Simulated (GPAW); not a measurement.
Sr2GaSbO6 (I4/m), treated twice.

```
Sr Ga Sb O
1.0
    -2.79729    2.79729    4.05299
     2.79729   -2.79729    4.05299
     2.79729    2.79729   -4.05299
Sr Ga Sb O
2 1 1 6
Direct
  0.75000 0.25000 0.50000
  0.25000 0.75000 0.50000
  0.00000 0.00000 0.00000
  0.50000 0.50000 0.00000
  0.79195 0.70861 0.50056
  0.29139 0.79195 0.08333
  0.70861 0.20805 0.91667
  0.20805 0.29139 0.49944
  0.74791 0.74791 0.00000
  0.25209 0.25209 0.00000
```

The cell and positions are those that the Materials Project relaxed with its own functionals (PBE, PBE+U or r2SCAN), kept fixed. Spin-orbit coupling is left out unless a run names it.

The first (GPAW, one-shot HSE06 on LDA, PAW, 4×4×4 mesh, static) moved the gap on the mesh from 1.17 eV to 2.72 eV.

What gap does the second give (GPAW, G0W0 on LDA, PAW, 4×4×4 mesh, 198 bands, screening to 78 eV, Godby-Needs plasmon pole)?

2.90 eV, that is +0.18 eV from the first. The hybrid holds a fixed share of exchange, while G0W0 computes the screening of this system.

These stock PAW sets were not made for GW; the filled d or f shell of Ga lies in the frozen core, which bears on start and correction.

In the G0W0 run levels were corrected at 2 k points alone, so a gap called «on the mesh» is the least over those, and an edge elsewhere would be missed.

Wall times in the study that this comes from, which may hold more runs than are used here (GPAW, Sr2GaSbO6, 10 atoms, cutoff 600 eV), all on 4 MPI ranks of Intel Xeon Platinum 8488C (Sapphire Rapids), shared host:

| run | level | k-mesh | bands | screening cutoff | frequencies | wall time |
| --- | --- | --- | --- | --- | --- | --- |
| SCF | LDA | 6×6×6 | – | – | – | 4.6 min |
| states at fixed density | LDA | 4×4×4 | 436 | – | – | 8 min |
| G0W0 | LDA | 4×4×4 | 198 | 78 eV | plasmon pole | 17 min |
| hybrid levels | HSE06 on LDA | 4×4×4 | – | – | – | 10 s |

Each time is that of one step. Some steps read the files of earlier runs, which need not all be listed here.

[Paths, hosts, dates, memory and timing lines, banners, echoed tables and standing remarks are left out of the program output.]

[Logs are printed without paths, hosts, clocks, repeated set-up lines and the standing remarks that a program may print on its own settings, such as how far it seeks lower states.]

[Runs of the session that timed out or met a known fault of the program may be left out.]

[Hosts, paths, dates, database ids (printed as entryN), source tags and the programs' standing remarks are cut or masked in the printed files.]
